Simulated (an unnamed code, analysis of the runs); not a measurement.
# Cost against accuracy: 1,4-phenylene with thiolate ends, between Au (111) faces with adatoms, part 2 of 5

Which setting matters most for the conductance?

The experiment to be reproduced. STM junctions of 1,4-benzenedithiol between gold under a temperature difference gave a thermopower of +8.7 μV/K at room temperature (Reddy et al., Science (2007), as cited in arXiv:1509.02817). A mean conductance of 0.011 G0 was reported over several thousand break junctions of 1,4-benzenedithiol on gold, and other work gave 0.011 to 0.015 G0 (as cited in arXiv:0907.4674).

unnamed code; DFT PBE, plane waves, PAW; relaxation of a junction, electrodes held but for their tips (the session's first sound run).

So far. Step 2 (Relaxation of the scattering region, 59 atoms): The largest force component on a free atom ends at 0.029 eV/Å, under the limit of 0.05. The apex atoms end 8.53 Å apart, and their nearest bridge atoms lie at 2.31 Å (Au–S) and 2.31 Å (Au–S).

## 3. The open system, setting PBE, 4x4, 420 eV, cutoff 420 eV

This step: DFT PBE, plane waves, PAW; transmission of a junction between electrodes (unnamed code).

The cell is now read as a scatterer between two semi-infinite leads, named by two sites one period apart. The scattering states in its self-consistent potential are matched to the leads' states at each energy. A mesh across the current samples the surface zone of the faces.

File input.yaml:

```yaml
crystal:
  lattice:
    - [8.8246926292, 0.0, 0.0]
    - [4.4123463146, 7.6424079975, 0.0]
    - [0.0, 0.0, 22.4059468315]
  atoms:
    - { symbol: Au, position: [0.833333333, 0.833333333, 0.0] }
    - { symbol: Au, position: [0.833333333, 0.166666667, 0.0] }
    - { symbol: Au, position: [0.833333333, 0.5, 0.0] }
    - { symbol: Au, position: [0.166666667, 0.833333333, 0.0] }
    - { symbol: Au, position: [0.166666667, 0.166666667, 0.0] }
    - { symbol: Au, position: [0.166666667, 0.5, 0.0] }
    - { symbol: Au, position: [0.5, 0.833333333, 0.0] }
    - { symbol: Au, position: [0.5, 0.166666667, 0.0] }
    - { symbol: Au, position: [0.5, 0.5, 0.0] }
    - { symbol: Au, position: [0.944444444, 0.944444444, 0.107193735] }
    - { symbol: Au, position: [0.944444444, 0.277777778, 0.107193735] }
    - { symbol: Au, position: [0.944444444, 0.611111111, 0.107193735] }
    - { symbol: Au, position: [0.277777778, 0.944444444, 0.107193735] }
    - { symbol: Au, position: [0.277777778, 0.277777778, 0.107193735] }
    - { symbol: Au, position: [0.277777778, 0.611111111, 0.107193735] }
    - { symbol: Au, position: [0.611111111, 0.944444444, 0.107193735] }
    - { symbol: Au, position: [0.611111111, 0.277777778, 0.107193735] }
    - { symbol: Au, position: [0.611111111, 0.611111111, 0.107193735] }
    - { symbol: Au, position: [0.055555556, 0.055555556, 0.214387469] }
    - { symbol: Au, position: [0.055555556, 0.388888889, 0.214387469] }
    - { symbol: Au, position: [0.055555556, 0.722222222, 0.214387469] }
    - { symbol: Au, position: [0.388888889, 0.055555556, 0.214387469] }
    - { symbol: Au, position: [0.388888889, 0.388888889, 0.214387469] }
    - { symbol: Au, position: [0.388888889, 0.722222222, 0.214387469] }
    - { symbol: Au, position: [0.722222222, 0.055555556, 0.214387469] }
    - { symbol: Au, position: [0.722222222, 0.388888889, 0.214387469] }
    - { symbol: Au, position: [0.722222222, 0.722222222, 0.214387469] }
    - { symbol: Au, position: [0.4943825027, 0.4942930479, 0.3097251057] }
    - { symbol: S, position: [0.3962477582, 0.3795590335, 0.3826348093] }
    - { symbol: C, position: [0.4552432405, 0.4458255254, 0.4472896311] }
    - { symbol: C, position: [0.6263943433, 0.4178032948, 0.4553868281] }
    - { symbol: C, position: [0.670343487, 0.4715202859, 0.5071297092] }
    - { symbol: C, position: [0.5447567595, 0.5541744746, 0.5527103689] }
    - { symbol: C, position: [0.3736056567, 0.5821967052, 0.5446131719] }
    - { symbol: C, position: [0.329656513, 0.5284797141, 0.4928702908] }
    - { symbol: S, position: [0.6037522418, 0.6204409665, 0.6173651907] }
    - { symbol: H, position: [0.7234815426, 0.3517503336, 0.4203497287] }
    - { symbol: H, position: [0.802681506, 0.4484479475, 0.5137433181] }
    - { symbol: H, position: [0.2765184574, 0.6482496664, 0.5796502713] }
    - { symbol: H, position: [0.197318494, 0.5515520525, 0.4862566819] }
    - { symbol: Au, position: [0.5056174973, 0.5057069521, 0.6902748943] }
    - { symbol: Au, position: [0.277777778, 0.277777778, 0.785612531] }
    - { symbol: Au, position: [0.277777778, 0.611111111, 0.785612531] }
    - { symbol: Au, position: [0.277777778, 0.944444444, 0.785612531] }
    - { symbol: Au, position: [0.611111111, 0.277777778, 0.785612531] }
    - { symbol: Au, position: [0.611111111, 0.611111111, 0.785612531] }
    - { symbol: Au, position: [0.611111111, 0.944444444, 0.785612531] }
    - { symbol: Au, position: [0.944444444, 0.277777778, 0.785612531] }
    - { symbol: Au, position: [0.944444444, 0.611111111, 0.785612531] }
    - { symbol: Au, position: [0.944444444, 0.944444444, 0.785612531] }
    - { symbol: Au, position: [0.388888889, 0.388888889, 0.892806265] }
    - { symbol: Au, position: [0.388888889, 0.722222222, 0.892806265] }
    - { symbol: Au, position: [0.388888889, 0.055555556, 0.892806265] }
    - { symbol: Au, position: [0.722222222, 0.388888889, 0.892806265] }
    - { symbol: Au, position: [0.722222222, 0.722222222, 0.892806265] }
    - { symbol: Au, position: [0.722222222, 0.055555556, 0.892806265] }
    - { symbol: Au, position: [0.055555556, 0.388888889, 0.892806265] }
    - { symbol: Au, position: [0.055555556, 0.722222222, 0.892806265] }
    - { symbol: Au, position: [0.055555556, 0.055555556, 0.892806265] }
kpoints:
  mp_grid: { grid: [4, 4, 1] }
scf:
  occupations: { method: fermi_dirac, width: 0.1 }
hamiltonian:
  xc: pbe
output:
  transmission:
    leads: [[50, 8]]
    e_range: [-0.42, 0.42]
    de: 0.035
    kmesh: [4, 4]
  write_potential: true
  write_density: true
  volumetric_format: npy
```

Command:

```console
dft run input.yaml --threads 16 --pin off --max-ram 61440MiB --backend cuda --events-out ev --progress --plain --runs-dir out --max-vram 78GiB
```

Numbers of over 12 decimals in the logs are rounded to 6 here.

Log:

```text
[...]
Crystal: 59 atoms, lattice volume = 1511.100 Å³
Basis set: ecut = 420 eV, 29517 PW (Γ)
Bands: 560, of which v1, the nominal top of the filled ones, is band 467 counted from 1 (466 counted from 0)
Symmetry: 2 space group operations
[...]
k-points: 10 of 16
[...]
SCF iter   1: F=—  HF=-621385.059767 eV  |F-HF|=—  |Δ(HF+E_count)|=         —  Δρ=4.40e-3  dr2=6.99e0  ethr=1.77e-3  ⟨swp⟩=6.0  Hψ=21275  notcnv=0  defer=222
[...]
SCF iter   9: F=-621384.791453 eV  HF=-621384.791453 eV  |F-HF|=1.42e-8  |Δ(HF+E_count)|=   7.22e-9  Δρ=8.53e-7  dr2=1.97e-8  ethr=1.07e-11  ⟨swp⟩=13.1  Hψ=23820  notcnv=0
SCF 1 converged in 9 iterations: F = -621384.791453 eV  dr2 = 1.97e-8
[...]
transmission: 34 of 340 steps passed
transmission: 73 of 340 steps passed
[...]
transmission: 340 of 340 steps passed
[...]
SCF converged after 9 iterations
[...]
--- Transmission ---
  basis      : 595 plane waves across, 34 finite elements along
  points     : 10, standing for a mesh of 4 x 4
  on the GPU : 10 of these points
  filling    : by the input's occupations and mesh, since the crystals that have channels conduct as metals do. If one of these is a semiconductor, that mesh has misplaced its level
  energies   : 25 from -0.420000 to 0.420000 eV about the Fermi level, 0.035000 eV apart; the leads are filled to 0.000000 eV, and channels, transmission and decay are at 0.000000 eV
  crystal 0  : Au9, at the sites [50, 8], period 2.4018 Å, over 12.01 Å; its Hamiltonian steps by up to 39.1 meV: too much for a lead, lay more layers or, if its atoms are ordered, name the step of that order
    offset         : up to 0.0000 Å between an atom of the period and one for which it stands
    filled         : 49.4 meV under the level at which it is neutral
    channels       : 7.562500e0 a spin
    conductance    : 8.7841e14 S/m² at 300 K; may be off by some 0.0 % by where its bands' edges are placed, 11.8 % from the k-mesh, 0.0 % from the distance to neutral
  junction   : crystal 0 to crystal 0, 0.50 to 20.51 Å
    transmission   : 5.039594e-1 a spin
    conductance    : 5.8294e13 S/m² at 300 K (6.2683e13 on every other point, 5.8445e13 on every other energy)
    error estimate : 0.3 % from the energy spacing and 5.6 % from band edges of the leads and from resonances (wavevectors taken as independent; lower de), 20.1 % from the k-mesh, 41.5 % from the steps of its leads' Hamiltonians or their offsets (lay more layers), 17.8 % from the distance to neutral
    resistance     : 1.6017e-2 Ω µm² beyond half of each lead's own
```

It took 2.4 min on 1 × NVIDIA GB200 with 16 threads of Arm Neoverse V2, shared host; peak memory 10 GiB.

The column dr2 measures how far the density is from self-consistency, as an energy; F and HF (Harris–Foulkes) agree once it is small.

Numbers from this step:

| Quantity | Value |
| --- | --- |
| energy at zero smearing | -621384.4939 eV |
| transmission at the energy nearest the Fermi level, one spin | 0.5040 |
| step of the lead's Hamiltonian | 39.1 meV |
| conductance of the junction | 0.5074 G₀ |
| conductance of the bulk lead, a 3×3 cell, mean over the mesh | 7.646 G₀ |
| channels of the bulk lead, one spin, mean over the mesh | 7.562 |

Table of transmission, one spin by energy, zero at the Fermi level:

energy (eV), transmission, one spin and a bar from the least value:
```
   -0.420      0.569 ###############
   -0.385      0.667 ##################
   -0.350      0.762 ######################
   -0.315      0.857 #########################
   -0.280      0.937 ############################
   -0.245      0.987 ##############################
   -0.210      0.986 ##############################
   -0.175      0.934 ############################
   -0.140      0.838 ########################
   -0.105      0.740 #####################
   -0.070      0.648 ##################
   -0.035      0.570 ###############
    0.000      0.504 ############
    0.035      0.440 ##########
    0.070      0.377 #######
    0.105      0.321 #####
    0.140      0.270 ####
    0.175      0.234 ##
    0.210      0.204 #
    0.245      0.174 
    0.280      0.175 
    0.315      0.218 ##
    0.350      0.290 ####
    0.385      0.377 #######
    0.420      0.286 ####
```

The open channels of the lead, one spin by energy, zero at the Fermi level:

```tsv
energy (eV)	open channels of the lead, one spin
-0.420	5.81
-0.385	6.56
-0.350	6.56
-0.315	6.44
-0.245	7.69
-0.210	7.69
-0.175	7.69
-0.140	7.69
-0.105	7.69
-0.070	7.69
-0.035	7.69
0.000	7.56
0.035	7.44
0.070	7.69
0.105	7.69
0.140	7.69
0.175	7.69
0.210	7.69
0.245	7.69
0.315	7.31
0.350	7.06
0.385	7.31
0.420	7.31
```

Table of planar mean of the electrostatic potential energy, less the Fermi level by z:

z (Å), planar mean of the electrostatic potential energy, less the Fermi level (eV) and a bar from the least value:
```
        0      -16.2 
        1       -0.1 ########################
        2      -12.5 ######
        3       -8.3 ############
        4       -3.2 ###################
        5      -14.7 ##
        6        2.4 ############################
        7        2.7 ############################
        8        3.8 ##############################
        9        3.5 ##############################
       10        2.3 ############################
       11        2.1 ###########################
       12        2.5 ############################
       13        3.7 ##############################
       14        3.5 ##############################
       15        3.2 #############################
       16        2.9 #############################
       17       -7.7 #############
       18      -12.3 ######
       19        0.0 ########################
       20      -16.2 
       21       -0.2 ########################
       22      -12.4 ######
```

By hand: the program gives 5.8294 × 10^13 S/m² over the cell's cross-section of 67.44 Å² = 6.744 × 10^-19 m², so one cell conducts 3.931 × 10^-5 S. Divided by G0 = 2e²/h = 7.748 × 10^-5 S this is 0.507 G0, a resistance of 25.4 kΩ.

The conductance is 0.507 G₀. The value hangs on where a semilocal functional puts the molecule's levels, which is known only roughly. The lead's Hamiltonian steps by 39.1 meV, which the program calls too much for a lead. The largest term of the program's error estimate is 42 %, from the steps of its leads' Hamiltonians or their offsets.

## 4. Conductance and thermopower from T(E), 59 atoms

This step: Landauer integrals over the computed T(E), interpolated linearly between its energies (analysis of the runs above).

Conductance and thermopower are moments of T(E) over the thermal window.

This step gave:

- conductance at 300 K, interpolated from T(E): 0.5084 G₀
- thermopower at 300 K: 28.04 μV/K
- Lorenz number over L0: 0.9990

By hand, Mott's formula: S = −(π²k²T/3e) d ln T/dE, and π²k²T/3e = 7.33 μV/K × eV at 300 K. The computed T is 0.648 at -0.070 eV and 0.377 at +0.070 eV, so d ln T/dE ≈ -3.88 per eV and S ≈ 28.5 μV/K, against 28.0 from the integrals.

The thermopower is 28.0 μV/K. The Lorenz ratio is 1.00, where the Wiedemann-Franz law gives 1. These values rest on a semilocal level alignment and on the mesh across the current.

## 5. Transmission, 59 atoms

This step: DFT LDA, plane waves, PAW; transmission of a junction between electrodes (unnamed code).

The relaxed atoms are kept and the functional changes, to see how far the levels shift against the Fermi level.

Changes to input.yaml since step 3:

```diff
@@ -70,3 +70,3 @@
 hamiltonian:
-  xc: pbe
+  xc: lda
 output:
```

Log:

```text
[...]
Crystal: 59 atoms, lattice volume = 1511.100 Å³
Basis set: ecut = 420 eV, 29517 PW (Γ)
Bands: 560, of which v1, the nominal top of the filled ones, is band 467 counted from 1 (466 counted from 0)
Symmetry: 2 space group operations
[...]
k-points: 10 of 16
[...]
SCF converged after 9 iterations
[...]
--- Transmission ---
  basis      : 595 plane waves across, 34 finite elements along
  points     : 10, standing for a mesh of 4 x 4
  on the GPU : 10 of these points
[...]
filled         : 48.2 meV under the level at which it is neutral
    channels       : 7.437500e0 a spin
[...]
junction   : crystal 0 to crystal 0, 0.50 to 20.51 Å
    transmission   : 5.609609e-1 a spin
[...]
resistance     : 1.4158e-2 Ω µm² beyond half of each lead's own
```

Run time: 2.6 min. Hardware: 1 × NVIDIA GB200 with 16 threads; peak memory 9.6 GiB; 19 min of CPU time.

The conductance is 0.569 G₀. The conductance lies +12.1 % from that of the first transmission run. The lead's Hamiltonian steps by 36.1 meV, which the program calls too much for a lead. The largest term of the program's error estimate is 32 %, from the steps of its leads' Hamiltonians or their offsets.

For the conductance of the junction, step 3 gave 0.507 G₀; this run, with LDA, gives 0.569 G₀ (+12 %).

## 6. Conductance and thermopower from T(E), 59 atoms (run 2)

This step: Landauer integrals over the computed T(E), interpolated linearly between its energies (analysis of the runs above).

The thermopower is 27.0 μV/K. The Lorenz ratio is 0.99, where the Wiedemann-Franz law gives 1. These values rest on a semilocal level alignment and on the mesh across the current.

## 7. Transmission, 59 atoms (run 2)

This step: DFT RPBE, plane waves, PAW; transmission of a junction between electrodes (unnamed code).

The relaxed atoms are kept and the functional changes, to see how far the levels shift against the Fermi level.

Changes to input.yaml since step 5:

```diff
@@ -70,3 +70,3 @@
 hamiltonian:
-  xc: lda
+  xc: rpbe
 output:
```

Log:

```text
[...]
Crystal: 59 atoms, lattice volume = 1511.100 Å³
Basis set: ecut = 420 eV, 29517 PW (Γ)
Bands: 560, of which v1, the nominal top of the filled ones, is band 467 counted from 1 (466 counted from 0)
Symmetry: 2 space group operations
[...]
k-points: 10 of 16
[...]
SCF converged after 8 iterations
[...]
--- Transmission ---
  basis      : 595 plane waves across, 34 finite elements along
  points     : 10, standing for a mesh of 4 x 4
  on the GPU : 10 of these points
[...]
filled         : 49.8 meV under the level at which it is neutral
    channels       : 7.687500e0 a spin
[...]
junction   : crystal 0 to crystal 0, 0.50 to 20.51 Å
    transmission   : 4.745245e-1 a spin
[...]
resistance     : 1.7053e-2 Ω µm² beyond half of each lead's own
```

The job ended after 2.8 min (1 × NVIDIA GB200 with 16 threads; peak memory 9.9 GiB; 20 min of CPU time).

Transmission, one spin against energy, zero at the Fermi level:

energy (eV), transmission, one spin and a bar from the least value:
```
   -0.420      0.587 ################
   -0.385      0.691 ###################
   -0.350      0.790 #######################
   -0.315      0.886 ##########################
   -0.280      0.952 #############################
   -0.245      0.987 ##############################
   -0.210      0.974 ##############################
   -0.175      0.886 ##########################
   -0.140      0.803 #######################
   -0.105      0.705 ####################
   -0.070      0.612 ################
   -0.035      0.536 ##############
    0.000      0.474 ###########
    0.035      0.415 #########
    0.070      0.354 #######
    0.105      0.300 #####
    0.140      0.253 ###
    0.175      0.219 ##
    0.210      0.191 #
    0.245      0.166 
    0.280      0.156 
    0.315      0.184 #
    0.350      0.251 ###
    0.385      0.346 #######
    0.420      0.312 ######
```

The conductance is 0.478 G₀. The conductance lies -5.7 % from that of the first transmission run. The lead's Hamiltonian steps by 40.7 meV, which the program calls too much for a lead. The largest term of the program's error estimate is 39 %, from the steps of its leads' Hamiltonians or their offsets.

## 8. Conductance and thermopower from T(E), 59 atoms (run 3)

This step: Landauer integrals over the computed T(E), interpolated linearly between its energies (analysis of the runs above).

The thermopower is 28.3 μV/K. The Lorenz ratio is 1.00, where the Wiedemann-Franz law gives 1. These values rest on a semilocal level alignment and on the mesh across the current.

## 9. Transmission, 59 atoms (run 3)

This step: DFT PBE, plane waves, PAW; transmission of a junction between electrodes (unnamed code).

The mesh across the current is changed, for the self-consistent potential as well as for the transmission: few points alter the potential and the Fermi level, and sample the surface zone thinly.

Changes to input.yaml since step 7:

```diff
@@ -66,3 +66,3 @@
 kpoints:
-  mp_grid: { grid: [4, 4, 1] }
+  mp_grid: { grid: [1, 1, 1] }
 scf:
@@ -70,3 +70,3 @@
 hamiltonian:
-  xc: rpbe
+  xc: pbe
 output:
@@ -76,3 +76,3 @@
     de: 0.035
-    kmesh: [4, 4]
+    kmesh: [1, 1]
   write_potential: true
```

Log:

```text
[...]
Crystal: 59 atoms, lattice volume = 1511.100 Å³
Basis set: ecut = 420 eV, 29517 PW (Γ)
Bands: 560, of which v1, the nominal top of the filled ones, is band 467 counted from 1 (466 counted from 0)
Symmetry: 2 space group operations
[...]
k-points: 1
[...]
points     : 1, standing for a mesh of 1 x 1
  on the GPU : 1 of these points
  unconverged: the k-mesh may be too coarse, since an axis without vacuum has one point: set a kmesh with more there, and mesh_tolerance
[...]
filled         : 68.4 meV over the level at which it is neutral
    channels       : 6.000000e0 a spin
[...]
junction   : crystal 0 to crystal 0, 0.50 to 20.51 Å
    transmission   : 5.137542e-1 a spin
    conductance    : 6.1469e13 S/m² at 300 K (6.1297e13 on every other energy)
[...]
resistance     : 1.4818e-2 Ω µm² beyond half of each lead's own
[key lines of the parts left out:]
SCF converged after 14 iterations
```

It took 12 s on 1 × NVIDIA GB200 with 16 threads; peak memory 5.6 GiB.

The conductance is 0.535 G₀. The conductance lies +5.4 % from that of the first transmission run. The lead's Hamiltonian steps by 241.3 meV, which the program calls too much for a lead. The largest term of the program's error estimate is 226 %, from the steps of its leads' Hamiltonians or their offsets.

Between step 3 and this run (k-mesh 1×1×1) the value for the conductance of the junction moves from 0.507 G₀ to 0.535 G₀ (+5 %).

## 10. Conductance and thermopower from T(E), 59 atoms (run 4)

This step: Landauer integrals over the computed T(E), interpolated linearly between its energies (analysis of the runs above).

The thermopower is 33.2 μV/K. The Lorenz ratio is 1.05, where the Wiedemann-Franz law gives 1. These values rest on a semilocal level alignment and on the mesh across the current.

(Part 2 of 5 ends here.)

[Logs are printed without paths, hosts, clocks, repeated set-up lines and the standing remarks that a program may print on its own settings, such as how far it seeks lower states.]

[Hosts, paths, dates, database ids (printed as entryN), source tags and the programs' standing remarks are cut or masked in the printed files.]
